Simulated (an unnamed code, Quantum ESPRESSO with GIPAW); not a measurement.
# BaTiO3: working out the 47Ti quadrupolar coupling

A plane-wave PAW calculation (PBEsol, the unnamed code) gives this electric field gradient, in 10²¹ V/m² and Cartesian axes, at one Ti site of BaTiO3 (atom 2; TiO6; site symmetry 4/mmm):

```
     -0.2104        0.0000        0.0000
      0.0000       -0.2104        0.0000
      0.0000        0.0000        0.4209
```

47Ti has spin 5/2, Q = 0.302 barn and |γ|/2π = 2.4041 MHz/T. The cell is the P4/mmm form of a database entry, static and at 0 K, with no spin-orbit coupling beside its heavy atoms. 

**Task.** Find C_Q, η_Q and ν_Q, and the shift and width of the central transition under fast MAS at 9.4 T and 11.7 T.

1. The tensor is symmetric and traceless. Its eigenvalues, ordered by size, are V_xx = -0.2104, V_yy = -0.2104 and V_zz = 0.4209.

2. η_Q = (V_xx − V_yy)/V_zz = 0.000.

3. C_Q = eQV_zz/h. One unit of 10²¹ V/m² with one barn gives 24.18 MHz, so C_Q = 24.18 × 0.302 × 0.4209 = 3.074 MHz. A spectrum shows its size, not its sign.

4. ν_Q = 3C_Q/[2I(2I−1)] = 0.461 MHz in size, and P_Q = |C_Q|√(1 + η²/3) = 3.074 MHz.

5. The resonances lie at ν0 = 22.60 and 28.13 MHz, so ν_Q/ν0 is 0.020 at most and second order holds. The centre of gravity moves by δ_Q = −(3/40)(P_Q/ν0)² F × 10⁶ ppm, with F = [I(I+1) − 3/4]/[I²(2I−1)²] = 0.08: -111 ppm at 9.4 T and -71.6 ppm at 11.7 T.

6. Summing the second-order term over orientations gives a full width of 238 ppm (5.4 kHz) and 153 ppm (4.3 kHz). In ppm both fall as 1/B²: (9.4/11.7)² = 0.645. The spinning rate must pass the static width for this shape to show cleanly.

Cost of the run (unnamed code, SCF and fields at the nuclei, PBEsol, BaTiO3, 5 atoms, k-mesh 7×7×7, cutoff 420 eV): 1.3 s of wall time on 4 threads of Arm Neoverse V1, shared host.

[Banner, clock, file and message-heading lines were taken out of the pw.x and gipaw.x logs.]

[Logs are printed without paths, hosts, clocks, repeated set-up lines and the standing remarks that a program may print on its own settings, such as how far it seeks lower states.]

[Hosts, paths, dates, database ids (printed as entryN), source tags and the programs' standing remarks are cut or masked in the printed files.]

[This study's Quantum ESPRESSO runs used a patched development version (8.0dev).]
